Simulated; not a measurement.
# V_S-Na_Cd (−1) in a 72-atom cell of CdS (P6_3mc), part 2 of 2

How does the lattice of CdS (P6_3mc) respond to V_S-Na_Cd at charge −1, and which states lie at the filling edge? The model is a cell of 72 host atoms with 1 site emptied and Na put on another atom's site.

Plane-wave PAW DFT, r2SCAN and PBEsol; relaxation and single points of a defect supercell at fixed charge in a uniform background.

So far: The structure; Geometry, r2SCAN.

### 3. Single point on the relaxed structure

Level of this step: plane-wave PAW DFT, r2SCAN; single point of a charged defect supercell on the structure relaxed with r2SCAN; PAW set soft_1.

The relaxed structure is kept and the sampling changed to a 2×2×2 shifted mesh. This run also reports how far each state near the gap is spread.

The sampling is now a 2×2×2 shifted mesh.

Contents of qm1.point/input.yaml:

```yaml
crystal:
  checkpoint: "../qm1.relax.run"
  host: checkpoint
total_charge: -1
basis:
  ecutwfc: 500
  xc_grid: 2
hamiltonian:
  xc: r2scan
  pseudopotentials: { kind: paw, paw: { folder: soft_1 } }
kpoints:
  mp_grid: { grid: [2, 2, 2], shift: [0.5, 0.5, 0.5] }
scf:
  occupations: { method: fermi_dirac, width: 0.01 }
  max_iter: 100
output:
  forces: true
  eigenvalues: true
  charged_corrections:
    epsilon: [6.29, 6.29, 6.38]
    static_epsilon: [9.82, 9.82, 10.49]
    defect_position: [0.5, 0.333333, 0.46925]
  eigenstates: { localisation: true }
  populations: true
  band_densities: [{ bands: [v1, v1] }, { bands: [c1, c1] }]
  write_density: true
  write_potential: true
  volumetric_format: npy
  elf: true
checkpoint:
  read: "../qm1.relax.run"
  write: "../qm1.point.run"
  compress: false
  write_wavefunctions: false
  write_every: 100000
```

Launch:

```console
$ dft run input.yaml --threads 32 --pin off --max-ram 56524MiB --backend cuda --events-out ev --progress --plain --runs-dir out --max-vram 78GiB
```

Output:

```text
crystal.checkpoint: the structure is that of <dir>, a `relax` run, at its step 8: its result, under r2scan at a charge of -1 e; 71 atoms read, 0 with a starting moment; crystal.structure_sha256 for th [...]
[...]
Crystal: 71 atoms, lattice volume = 1829.073 Å³
Basis set: ecut = 500 eV, 46549 PW (Γ), exchange–correlation on 192×192×200 points (8 copies of the dense FFT grid, shifted against one another)
Bands: 552, of which v1, the nominal top of the filled ones, is band 460 counted from 1 (459 counted from 0)
[...]
SCF iter   2: F=—  HF=-322629.418719 eV  |F-HF|=—  |Δ(HF+E_count)|=   1.53e-2  Δρ=3.94e-4  dr2=2.74e-3  dr2_τ=5.95e-5  ethr=1.23e-6  ⟨swp⟩=1.5  Hψ=2526  notcnv=0  defer=1
[...]
SCF iter   5: F=—  HF=-322629.443852 eV  |F-HF|=—  |Δ(HF+E_count)|=   4.93e-6  Δρ=1.06e-5  dr2=1.78e-6  dr2_τ=6.90e-8  ethr=1.38e-9  ⟨swp⟩=2.0  Hψ=3726  notcnv=0  defer=1
SCF iter   6: F=—  HF=-322629.443852 eV  |F-HF|=—  |Δ(HF+E_count)|=   1.39e-7  Δρ=2.42e-6  dr2=1.38e-7  dr2_τ=7.73e-9  ethr=1.94e-10  ⟨swp⟩=2.0  Hψ=3864  notcnv=0  defer=1
[...]
SCF 1 converged in 7 iterations: F = -322629.443852 eV  dr2 = 1.40e-8
[...]
SCF converged after 7 iterations
[...]
--- Löwdin populations: 71 sites ---
[...]
spilling = 0.007289 (of n_electrons = 920.000000)
--- Band densities, each state counted as filled ---
[...]
```

The job ended after 8 s (1 × NVIDIA GB200 with 32 threads of Arm Neoverse V2, shared host; peak memory 4.2 GiB).

Under r2SCAN at a 2×2×2 shifted mesh the largest force component on this structure is 0.03 eV/Å.

From eigenstates.tsv, first k-point; energies on the run's zero. The participation number counts the atoms that a state is spread over, of 71; bands count from 0.

```csv
spin,band,energy (eV),occupation,participation,largest share on,share
both,454,5.680,2.00,37.3,S27,0.07
both,455,5.695,2.00,38.1,S32,0.07
both,456,5.740,2.00,35.1,S3,0.10
both,457,5.832,2.00,43.9,S3,0.05
both,458,5.890,2.00,24.0,S27,0.11
both,459,6.068,2.00,16.7,Cd33,0.12
both,460,8.565,0.00,26.0,Cd61,0.14
both,461,8.762,0.00,15.1,Cd37,0.19
both,462,9.132,0.00,33.5,Cd33,0.10
both,463,9.367,0.00,53.2,Cd33,0.05
both,464,9.534,0.00,58.4,Cd37,0.04
```

Under r2SCAN at the first k-point of a 2×2×2 shifted mesh, the highest filled state is spread over 17 of 71 atoms, and the lowest empty one, 2.50 eV above it, is spread over 26 of 71 atoms.

### 4. Single point, PBEsol

PBEsol on the same structure is run to see how far the result rests on the functional, though not on the errors that semilocal functionals share; the sampling changes too, to one point at (¼, ¼, ¼), so differences hold both changes. This run also reports how far each state near the gap is spread.

The sampling is now one point at (¼, ¼, ¼).

Contents of qm1.pbesol/input.yaml:

```yaml
crystal:
  checkpoint: "../qm1.relax.run"
  host: checkpoint
total_charge: -1
basis:
  ecutwfc: 420
  xc_grid: 2
hamiltonian:
  xc: pbesol
  pseudopotentials: { kind: paw, paw: { folder: soft_1 }, xc_functional: pbe }
kpoints:
  mp_grid: { grid: [1, 1, 1], shift: [0.25, 0.25, 0.25] }
scf:
  occupations: { method: fermi_dirac, width: 0.01 }
  max_iter: 100
output:
  forces: true
  eigenvalues: true
  charged_corrections:
    epsilon: [6.29, 6.29, 6.38]
    static_epsilon: [9.82, 9.82, 10.49]
    defect_position: [0.5, 0.333333, 0.46925]
  eigenstates: { localisation: true }
  populations: true
  band_densities: [{ bands: [v1, v1] }, { bands: [c1, c1] }]
  write_density: true
  write_potential: true
  volumetric_format: npy
checkpoint:
  write: "../qm1.pbesol.run"
  compress: false
  write_wavefunctions: false
  write_every: 100000
```

Output:

```text
[...]
Crystal: 71 atoms, lattice volume = 1829.073 Å³
Basis set: ecut = 420 eV, 35769 PW (Γ), exchange–correlation on 180×180×192 points (8 copies of the dense FFT grid, shifted against one another)
Bands: 552, of which v1, the nominal top of the filled ones, is band 460 counted from 1 (459 counted from 0)
[...]
SCF iter   2: F=—  HF=-318929.044221 eV  |F-HF|=—  |Δ(HF+E_count)|=    2.18e0  Δρ=1.28e-2  dr2=3.33e0  ethr=1.34e-3  ⟨swp⟩=3.0  Hψ=959  notcnv=0  defer=88
[...]
SCF iter   8: F=—  HF=-318928.494610 eV  |F-HF|=—  |Δ(HF+E_count)|=   2.24e-2  Δρ=1.01e-5  dr2=2.64e-6  ethr=3.48e-9  ⟨swp⟩=2.0  Hψ=784  notcnv=0  defer=88
SCF iter   9: F=—  HF=-318928.494613 eV  |F-HF|=—  |Δ(HF+E_count)|=   3.23e-6  Δρ=4.52e-6  dr2=4.62e-7  ethr=2.87e-10  ⟨swp⟩=2.0  Hψ=924  notcnv=0  defer=88
[...]
SCF 1 converged in 10 iterations: F = -318928.494613 eV  dr2 = 9.19e-8
[...]
SCF converged after 10 iterations
[...]
--- Löwdin populations: 71 sites ---
[...]
spilling = 0.008009 (of n_electrons = 920.000000)
--- Band densities, each state counted as filled ---
[...]
```

The job ended after 3.4 s (1 × NVIDIA GB200 with 32 threads; peak memory 1.7 GiB; 20 s of CPU time).

Under PBEsol at one point at (¼, ¼, ¼) the largest force component on this structure is 0.11 eV/Å, so it isn't at rest in these settings.

Under PBEsol at one point at (¼, ¼, ¼), the highest filled state is spread over 19 of 71 atoms, and the lowest empty one, 2.07 eV above it, is spread over 34 of 71 atoms.

From the caveats of place-levels on the r2SCAN run of this state at a 2×2×2 shifted mesh, each cut to its opening words:

- charge −1: it parts from the run at its places by a charge that spreads by about 2.6 Å along one vector (1.9 Å or more is wide), by its potential at epsilon [6.29, 6.29, [...]

### 5. Outcome

- charge: −1
- total moment: none, the run has no spin polarisation
- energy gained in the first finished relaxation of this state as set up: 1.64 eV, from the randomly displaced start
- largest displacement from the ideal sites (r2SCAN): 0.62 Å
- atoms nearest to the centre (r2SCAN): Na 1.12, Cd 2.75, Cd 2.78, Cd 2.79, S 3.22, S 3.30, S 3.32 Å
- highest filled state at the first k-point (r2SCAN, 2×2×2 shifted mesh): spread over 17 of 71 atoms
- lowest empty state at the first k-point (r2SCAN, 2×2×2 shifted mesh): 2.50 eV above it, spread over 26 of 71 atoms
- highest filled state at the first k-point (PBEsol, one point at (¼, ¼, ¼)): spread over 19 of 71 atoms
- lowest empty state at the first k-point (PBEsol, one point at (¼, ¼, ¼)): 2.07 eV above it, spread over 34 of 71 atoms

What this shows: At charge −1 the cell relaxes by 1.64 eV from its start (a figure that depends in part on that start) in its first finished relaxation; after the last one (r2SCAN) atoms stand up to 0.62 Å from the ideal sites; at the first k-point (r2SCAN, 2×2×2 shifted mesh) the highest filled state is spread over 17 of 71 atoms and the lowest empty one lies 2.50 eV above it. place-levels (r2SCAN) holds charge −1 at 0 μB (lowest) and 2 μB (1.78 eV over the lowest), and puts (0/−1) at 0.80 eV (no change of the lowest state) above the valence top, with a gap of 1.63 eV. The energy fell by 1.641 eV from the randomly displaced start; against the sites as typed, Cd33 ends farthest off, by 0.62 Å, once the mean shift is taken out. Against a neutral run at the same places, place-levels reads the difference in charge as wide (2.55 Å where it is widest against the cell, wide from 1.87 Å); the carrier so read can be that of either run. What this leaves open (r2SCAN results): r2SCAN makes the gap too small and tends to spread out bound carriers; spin–orbit coupling, which can matter with heavy atoms, is left out.

[Logs are printed without paths, hosts, clocks, repeated set-up lines and the standing remarks that a program may print on its own settings, such as how far it seeks lower states.]

[Hosts, paths, dates, database ids (printed as entryN), source tags and the programs' standing remarks are cut or masked in the printed files.]

[A defect's name tells the site on which it was built; relaxed atoms can leave that site.]

[For some hosts the program warned that the k-mesh of the response run may be too coarse for force constants and the static dielectric constant; such warnings are not shown here.]
